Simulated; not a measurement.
## Collinear magnetic orders of RbCo2Se2: cost of one run

PBEsol with U = 3.5 eV on Co d; plane-wave spin-polarised DFT, collinear, PAW, self-consistent single point; PAW set soft_1. The cell holds 5 atoms.

An open shell under U can end in several orbital states, so this order is run again from the occupation matrices of the lowest run so far.

input.yaml

```yaml
crystal:
  lattice:
    - [-1.958715, 1.958715, 6.976112]
    - [1.958715, -1.958715, 6.976112]
    - [1.958715, 1.958715, -6.976112]
  atoms:
    - { symbol: Rb, position: [0.0, 0.0, 0.0] }
    - { symbol: Co, position: [0.75, 0.25, 0.5], spin: 3.0 }
    - { symbol: Co, position: [0.25, 0.75, 0.5], spin: -3.0 }
    - { symbol: Se, position: [0.344085, 0.344085, 0.0] }
    - { symbol: Se, position: [0.655915, 0.655915, 0.0] }
magnetization:
  spin_polarized: true
kpoints:
  mp_grid: { grid: [10, 10, 10] }
hamiltonian:
  xc: pbesol
  hubbard:
    occupation_matrices:
      a1_more:
        matrix:
          - [0.9834, 0.0047, 0.0, 0.0022, 0.0]
          - [0.0047, 0.9764, 0.0, -0.0024, 0.0]
          - [0.0, 0.0, 0.9824, 0.0, 0.0031]
          - [0.0022, -0.0024, 0.0, 0.9783, 0.0]
          - [0.0, 0.0, 0.0031, 0.0, 0.9877]
      a1_less:
        matrix:
          - [0.9308, -0.1412, 0.0, 0.0398, 0.0]
          - [-0.1412, 0.442, 0.0, 0.1521, 0.0]
          - [0.0, 0.0, 0.2578, 0.0, 0.0657]
          - [0.0398, 0.1521, 0.0, 0.9167, 0.0]
          - [0.0, 0.0, 0.0657, 0.0, 0.2386]
      a2_more:
        matrix:
          - [0.9751, 0.0074, 0.0, -0.0011, 0.0]
          - [0.0074, 0.9673, 0.0, 0.0109, 0.0]
          - [0.0, 0.0, 0.9756, 0.0, 0.0048]
          - [-0.0011, 0.0109, 0.0, 0.9634, 0.0]
          - [0.0, 0.0, 0.0048, 0.0, 0.9742]
      a2_less:
        matrix:
          - [0.9104, 0.0956, 0.0, 0.1048, 0.0]
          - [0.0956, 0.4669, 0.0, -0.3669, 0.0]
          - [0.0, 0.0, 0.3015, 0.0, 0.2987]
          - [0.1048, -0.3669, 0.0, 0.6328, 0.0]
          - [0.0, 0.0, 0.2987, 0.0, 0.6605]
    sites:
      - { site: 1, l: d, u_eff: 3.5, starting_ns: [{ spin: up, occupation_matrix: a1_more }, { spin: down, occupation_matrix: a1_less }] }
      - { site: 2, l: d, u_eff: 3.5, starting_ns: [{ spin: up, occupation_matrix: a2_less }, { spin: down, occupation_matrix: a2_more }] }
    projectors: ortho-atomic
  pseudopotentials: { kind: paw, paw: { folder: soft_1 }, xc_functional: pbe }
scf:
  occupations: { method: fermi_dirac, width: 0.05 }
  lower_state_search: "off"
checkpoint:
  write: ground.run
  compress: false
  write_wavefunctions: false
  write_every: 100000
```

On the command line:

```bash
> dft run input.yaml --threads 4 --pin off --max-ram 8192MiB --backend cpu --events-out ev --progress --plain --runs-dir out
```

The cutoff in use is 420 eV. For reference, a run of the same kind (10 atoms, 141 k-points, 98 bands, 4,229 plane waves and two spins; 46 SCF cycles) took 3.2 min and 3.9 GiB on the same hardware.

**Question.** How long does this run take on 4 threads of Intel Xeon 6975P-C (Granite Rapids), shared host, and how much memory does it need?

A cutoff of 420 eV is a sphere of radius 10.5 Å⁻¹, so a cell of 107 Å³ holds about V·G³/6π² = 2,092 plane waves. Symmetry cuts the 10×10×10 mesh from 1000 to 282 points. The run has 282 k-points, 49 bands, 2,139 plane waves and two spins. Taking the work of a cycle as k-points × spins × bands × plane waves, that is 0.51 times the reference, or 98 s at the reference's 46 cycles. The run needed 56 SCF cycles, which makes it about 2 min. One copy of the wavefunctions takes 0.88 GiB at 16 bytes a coefficient, against 1.7 GiB in the reference; grids, projectors and work arrays come on top. Measured: about 3.9 min, with a peak of 2.4 GiB. The run took longer than this simple count says.

[Logs and program files are shortened in this print: banners, set-up blocks, solver, clock and traceback lines can be left out without a mark of their own.]

[Logs are printed without paths, hosts, clocks, repeated set-up lines and the standing remarks that a program may print on its own settings, such as how far it seeks lower states.]

[Hosts, paths, dates, database ids (printed as entryN), source tags and the programs' standing remarks are cut or masked in the printed files.]

[Where a cell is said to come from a database of computed structures, the database is the Materials Project.]
